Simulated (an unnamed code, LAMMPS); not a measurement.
## A ladder of settings on glassy 60P2O5-40Li2O (mol %) (162 atoms)

Aim: see how far forces, energy, pressure and gap of glassy 60P2O5-40Li2O (mol %) (162 atoms) move when the settings change, and what each change costs. A setting counts as converged where the r.m.s. difference of forces stays under 1 % of the r.m.s. force.

Program: the unnamed code. Level of theory: Kohn-Sham DFT, PBE, PAW (set soft_2), plane waves. Results are calculated unless marked as measured.

Most raw output is cut from this account.

**1. Starting point**

The cell holds 162 atoms: 36 P, 24 Li and 102 O. Cell: a = 12.681 Å, b = 12.681 Å, c = 12.681 Å, α = 90.0°, β = 90.0°, γ = 90.0°. 162 atoms (36 P, 24 Li, 102 O) placed at random at 2.39 g/cm³, melted at 4000 K for 10 ps at fixed volume with the Morse and Coulomb pair potential with partial charges (Pedone, Malavasi, Menziani, Cormack and Segre, J. Phys. Chem. B 110, 11780 (2006)). Quenched from 4000 K to 300 K at 500 K/ps and fixed volume, held 10 ps at zero pressure, then minimised at fixed cell.

What the set-up can't give: The quench rate of 500 K/ps far exceeds what a furnace or splat quench reaches, so expect more defects and frozen-in strain than in a real sample. The network of bonds at the start is that of the classical potential that made the cell, and needn't be the one that DFT or experiment would give. Only the Γ point is sampled, in a cell whose shortest periodic width is 13 Å.

**2. The classical run that made the cell**

A classical potential makes the cell, at a small fraction of what the same run would cost in DFT.

This step: classical MD, Morse and Coulomb pair potential with partial charges (Pedone, Malavasi, Menziani, Cormack and Segre, J. Phys. Chem. B 110, 11780 (2006)) (LAMMPS 22 Jul 2025 - Update 4).

in.lmp

```
# melt-quench of P36Li24O102
units metal
atom_style charge
boundary p p p
region box block 0 12.6464 0 12.6464 0 12.6464
create_box 3 box
mass 1 30.9738   # P
mass 2 6.9400   # Li
mass 3 15.9990   # O
create_atoms 1 random 36 691725 NULL overlap 1.5 maxtry 2000
create_atoms 2 random 24 691732 NULL overlap 1.5 maxtry 2000
create_atoms 3 random 102 691739 NULL overlap 1.5 maxtry 2000
pair_style hybrid/overlay pedone 5.5 coul/long 8.0
pair_coeff * * coul/long
pair_coeff 1 3 pedone 0.831326 2.585833 1.800790 1   # P-O
pair_coeff 2 3 pedone 0.001114 3.429506 2.681360 1   # Li-O
pair_coeff 3 3 pedone 0.042395 1.379316 3.618701 22   # O-O
set type 1 charge 3
set type 2 charge 0.6
set type 3 charge -1.2
kspace_style pppm 1.0e-4
neigh_modify delay 0 every 1 check yes
thermo_style custom step time temp pe press density
thermo_modify norm yes
timestep 0.002
thermo 100
min_style cg
minimize 1e-4 1e-4 200 2000
reset_timestep 0
velocity all create 4000 691726 mom yes dist gaussian
fix lim all nve/limit 0.05
fix lan all langevin 4000 4000 0.2 691727 zero yes
thermo 500
run 1000 post no
# [... 10 lines left out ...]
thermo 1666
fix md all npt temp 300 300 0.2 iso 0 0 2
run 5000 post no
unfix md
thermo 100
min_style cg
minimize 0 1e-3 2000 20000
write_dump all custom glass.dump id type xs ys zs modify sort id
```

Run with:

```bash
$ lmp -in in.lmp -log none -nocite
```

**3. Plane-wave single point**

The first run fixes the reference, at a cutoff of 420 eV.

input.yaml

```yaml
crystal:
  lattice:
    - [12.68089, 0.0, 0.0]
    - [0.0, 12.68089, 0.0]
    - [0.0, 0.0, 12.68089]
  atoms:
    - { symbol: P, position: [0.82367, 0.97954, 0.73738] }
    - { symbol: P, position: [0.33131, 0.90535, 0.45396] }
    - { symbol: P, position: [0.21016, 0.68671, 0.12969] }
    - { symbol: P, position: [0.00902, 0.54249, 0.07488] }
    - { symbol: P, position: [0.26181, 0.68386, 0.36987] }
    - { symbol: P, position: [0.81639, 0.40284, 0.78834] }
    - { symbol: P, position: [0.08619, 0.4119, 0.26704] }
    - { symbol: P, position: [0.05137, 0.0319, 0.81947] }
    - { symbol: P, position: [0.53777, 0.74402, 0.77499] }
    - { symbol: P, position: [0.27186, 0.32972, 0.50047] }
    - { symbol: P, position: [0.09642, 0.75831, 0.71308] }
    - { symbol: P, position: [0.97419, 0.46807, 0.47613] }
    - { symbol: P, position: [0.61469, 0.65482, 0.0904] }
    - { symbol: P, position: [0.80279, 0.15114, 0.10078] }
    - { symbol: P, position: [0.14454, 0.96068, 0.28952] }
    - { symbol: P, position: [0.27544, 0.26075, 0.03992] }
    - { symbol: P, position: [0.34146, 0.18986, 0.68201] }
    - { symbol: P, position: [0.5921, 0.62026, 0.44651] }
    - { symbol: P, position: [0.40769, 0.48621, 0.37333] }
    - { symbol: P, position: [0.24447, 0.95435, 0.68165] }
    - { symbol: P, position: [0.50763, 0.23591, 0.00267] }
    - { symbol: P, position: [0.54594, 0.89583, 0.58261] }
    - { symbol: P, position: [0.39456, 0.55053, 0.72669] }
    - { symbol: P, position: [0.33827, 0.95319, 0.14787] }
    - { symbol: P, position: [0.65908, 0.26512, 0.50222] }
    - { symbol: P, position: [0.95682, 0.86666, 0.54534] }
    - { symbol: P, position: [0.57916, 0.12222, 0.68922] }
    - { symbol: P, position: [0.79883, 0.55709, 0.33411] }
    - { symbol: P, position: [0.69333, 0.04524, 0.29097] }
    - { symbol: P, position: [0.66009, 0.05654, 0.91391] }
    - { symbol: P, position: [0.08414, 0.25884, 0.89061] }
    - { symbol: P, position: [0.88368, 0.27197, 0.59294] }
    [... 124 atom lines left out ...]
    - { symbol: O, position: [0.71574, 0.43633, 0.04428] }
    - { symbol: O, position: [0.93967, 0.0103, 0.77675] }
    - { symbol: O, position: [0.1129, 0.6427, 0.72392] }
    - { symbol: O, position: [0.81198, 0.35858, 0.90294] }
    - { symbol: O, position: [0.063, 0.98755, 0.92836] }
    - { symbol: O, position: [0.81195, 0.27224, 0.08699] }
kpoints:
  mp_grid: { grid: [1, 1, 1] }
hamiltonian:
  xc: pbe
scf:
  occupations: { method: fixed }
output:
  forces: true
  stress: true
  populations: true
  dos:
    method: { smearing: { sigma: 0.15 } }
    de: 0.1
    projected: { site_lists: { Li: [Li], O: [O], P: [P] } }
  eigenvalues: true
  write_density: true
  write_potential: true
  volumetric_format: npy
  elf: true
```

Run with:

```bash
$ dft run input.yaml --threads 4 --pin off --max-ram 8192MiB --backend cpu --events-out ev --progress --plain --runs-dir out
```

Run time: 75 s. Hardware: 4 threads of Arm Neoverse V1, shared host; peak memory 3.2 GiB; 4.8 min of CPU time.

Read from the output:

```yaml
free_energy: -90064.5190 eV
free_energy_per_atom: -555.9538 eV/atom
scf_cycles: 10
pressure: 2.062 GPa
r_m_s_force_component: 1.186 eV/Å
longest_force: 4.898 eV/Å
fermi_energy: 4.401 eV
spacing_of_highest_filled_and_lowest_empty_level: 1.406 eV
spilling_of_the_projection: 0.01695
```

The r.m.s. force component of 1.2 eV/Å and the pressure of 2.1 GPa set the scale for the differences below.

**4. Cutoff 500 eV**

A higher cutoff tests whether the basis of the reference is converged. It goes from 420 to 500 eV.

input.yaml, the sections that differ from step 3:

```yaml
output:
  forces: true
  stress: true
  populations: true
  dos:
    method: { smearing: { sigma: 0.08 } }
    de: 0.1
    projected: { site_lists: { Li: [Li], O: [O], P: [P] } }
  eigenvalues: true
basis:
  ecutwfc: "500 eV"
# crystal, kpoints, hamiltonian, scf: as in step 3
```

Run time: 88 s. Hardware: 4 threads; peak memory 4 GiB.

Forces differ from the reference by 1.1 meV/Å r.m.s., 0.095 % of their size, well within a tolerance of 1 %; the energy by -3.3 meV/atom and the pressure by +0.023 GPa.

**5. R2SCAN+rVV10 (500 eV)**

The model changes to r2SCAN+rVV10: the semilocal functional is swapped along with the treatment of dispersion, so the differences belong to both. Besides, the cutoff goes from 420 to 500 eV.

This step: Kohn-Sham DFT, r2SCAN+rVV10, PAW (set soft_2), plane waves (unnamed code).

Changes to input.yaml since step 4:

```diff
@@ -10,3 +10,4 @@
 hamiltonian:
-  xc: pbe
+  xc: r2scan
+  dispersion: rvv10
 scf:
@@ -22,3 +23 @@
   eigenvalues: true
-basis:
-  ecutwfc: "500 eV"
```

It took 5.5 min on 4 threads; peak memory 7.5 GiB.

The program notes that it cut back its work space to fit the memory limit.

Keys that differ from the reference: hamiltonian.dispersion = "rvv10" and hamiltonian.xc = "r2scan".

Forces differ from the reference by 224 meV/Å r.m.s., 19 % of their size; the pressure by -5.8 GPa and the gap by +0.68 eV. It took 5.5 min and 10 cycles; the reference's time can't be set against it, since the two runs asked for unlike analyses.

**6. Functional r2SCAN (500 eV)**

The meta-GGA r2SCAN uses the kinetic energy density as well as the density and its gradient. Besides, the cutoff goes from 420 to 500 eV.

This step: Kohn-Sham DFT, r2SCAN, PAW (set soft_2), plane waves (unnamed code).

Changes to input.yaml since step 5:

```diff
@@ -11,3 +11,2 @@
   xc: r2scan
-  dispersion: rvv10
 scf:
@@ -19,3 +18,3 @@
   dos:
-    method: { smearing: { sigma: 0.08 } }
+    method: { smearing: { sigma: 0.15 } }
     de: 0.1
```

Run time: 3.3 min. Hardware: 4 threads; peak memory 6.1 GiB; 12 min of CPU time.

Forces differ from the reference by 242 meV/Å r.m.s., 20 % of their size; the pressure by -5.2 GPa and the gap by +0.67 eV. It took 3.3 min and 10 cycles; the reference's time can't be set against it, since the two runs asked for unlike analyses.

**7. Support functions medium**

With localised support functions most steps grow linearly with size, though the diagonalisation grows faster unless the density matrix is cut; this run measures error and cost at this size. Besides, the program derives a nominal cutoff of 464 eV for this run, against the reference's 420.

This step: Kohn-Sham DFT, PBE, PAW (set soft_2), localised support functions (medium) (unnamed code).

input.yaml, the sections that differ from step 6:

```yaml
hamiltonian:
  xc: pbe
scf:
  occupations: { method: fixed }
  eigensolver: { kind: { support_functions: { accuracy: medium } } }
  max_iter: 150
output:
  forces: true
  stress: true
  populations: true
  dos:
    method: { smearing: { sigma: 0.08 } }
    de: 0.1
    projected: { site_lists: { Li: [Li], O: [O], P: [P] } }
  eigenvalues: true
# crystal, kpoints: as in step 6
```

It took 4.2 min on 4 threads; peak memory 4.6 GiB; 15 min of CPU time.

The program notes that the band table was not solved further than the SCF left it and it switched symmetry off.

Keys that differ from the reference: support_functions.accuracy = "medium" and scf.max_iter = 150.

Forces differ from the reference by 0.81 meV/Å r.m.s., 0.069 % of their size, well within a tolerance of 1 %; the energy by -5.0 meV/atom. It took 4.2 min and 14 cycles; the reference's time can't be set against it, since the two runs asked for unlike analyses.

**8. Functional PBEsol**

PBEsol restores the gradient expansion of exchange for slowly varying densities and usually gives shorter bonds in solids than PBE.

This step: Kohn-Sham DFT, PBEsol, PAW (set soft_2), plane waves (unnamed code).

input.yaml, the sections that differ from step 7:

```yaml
hamiltonian:
  xc: pbesol
scf:
  occupations: { method: fixed }
output:
  forces: true
  stress: true
  populations: true
  dos:
    method: { smearing: { sigma: 0.15 } }
    de: 0.1
    projected: { site_lists: { Li: [Li], O: [O], P: [P] } }
  eigenvalues: true
# crystal, kpoints: as in step 7
```

Elapsed: 72 s, on 4 threads; peak memory 3.2 GiB.

Forces differ from the reference by 94 meV/Å r.m.s., 7.9 % of their size; the pressure by -2.7 GPa and the gap by +0.0066 eV.

**9. Cutoff 300 eV**

A lower cutoff means fewer plane waves; the question is what that does to the forces. It goes from 420 to 300 eV.

This step: Kohn-Sham DFT, PBE, PAW (set soft_2), plane waves (unnamed code).

input.yaml, the sections that differ from step 8:

```yaml
hamiltonian:
  xc: pbe
output:
  forces: true
  stress: true
  populations: true
  dos:
    method: { smearing: { sigma: 0.08 } }
    de: 0.1
    projected: { site_lists: { Li: [Li], O: [O], P: [P] } }
  eigenvalues: true
basis:
  ecutwfc: "300 eV"
# crystal, kpoints, scf: as in step 8
```

It took 48 s on 4 threads; peak memory 2.1 GiB; 3.1 min of CPU time.

The program notes that the cutoff lies under the one recommended for these potentials.

Forces differ from the reference by 56 meV/Å r.m.s., 4.7 % of their size, over a tolerance of 1 %; the energy by +303 meV/atom, the pressure by +0.69 GPa and the gap by -0.025 eV. The setting is coarser than the default on purpose.

**10. A run with a doubtful setting**

The input is spoilt on purpose; the run shows how that looks.

This step: Kohn-Sham DFT, PBE, PAW (set soft_2), localised support functions (medium) (unnamed code).

input.yaml, the sections that differ from step 9:

```yaml
scf:
  occupations: { method: fixed }
  eigensolver: { kind: { support_functions: { accuracy: medium, spacing: 0.45 } } }
  max_iter: 50
output:
  forces: true
# crystal, kpoints, hamiltonian: as in step 9
# basis: removed
```

Elapsed: 97 s, on 4 threads; peak memory 2.7 GiB; 6.4 min of CPU time.

The program notes that the forces don't sum to zero within tolerance and the grid leaves an egg-box force.

The run converged on the changed input; its numbers don't describe the system as set up.

The fault in the input: a grid far too coarse (support_functions.spacing = 0.45). The fix is to leave the spacing at the level's default.

Against the plane-wave single point:

| Quantity | Value |
| --- | --- |
| r.m.s. difference of force components | 3432 meV/Å |
| longest difference of force vectors | 10880 meV/Å |
| force difference over r.m.s. force | 289.4 % |
| energy difference | 2206 meV/atom |
| gap difference | -0.2632 eV |

**11. Cost against change**

Differences are against the plane-wave reference (Kohn-Sham DFT, PBE, PAW (set soft_2), plane waves), whose r.m.s. force component is 1.19 eV/Å. Energies are set beside the reference only for runs with its functional, potentials and electron count. The program adds a Pulay correction for the finite basis to its stress, so pressure follows the cutoff otherwise than in a code without one. Times are for 4 threads of Arm Neoverse V1, shared host. The reference's time includes ELF and grids, which some other runs skip.

```
                       run  Δ force, r.m.s. (meV/Å)  share of r.m.s. force (%)  Δ energy (meV/atom)  Δ pressure (GPa)  Δ gap (eV)  cycles     time  host memory (GiB)
                 reference                        -                          -                    -                 -           -      10     75 s                3.2
             cutoff 500 eV                     1.13                     0.0949                -3.35            0.0229       0.001      10     88 s                4.0
     r2SCAN+rVV10 (500 eV)                      224                       18.9                    -             -5.77       0.678      10  5.5 min                7.5
functional r2SCAN (500 eV)                      242                       20.4                    -             -5.15       0.669      10  3.3 min                6.1
  support functions medium                    0.813                     0.0685                -5.03            0.0182     -9.0e-4      14  4.2 min                4.6
         functional PBEsol                     94.2                       7.94                    -             -2.72      0.0066      11     72 s                3.2
             cutoff 300 eV                     56.1                       4.73                  303             0.693     -0.0245      11     48 s                2.1
```

(Part 1 of 2 ends here.)

[Logs are printed without paths, hosts, clocks, repeated set-up lines and the standing remarks that a program may print on its own settings, such as how far it seeks lower states.]

[Hosts, paths, dates, database ids (printed as entryN), source tags and the programs' standing remarks are cut or masked in the printed files.]
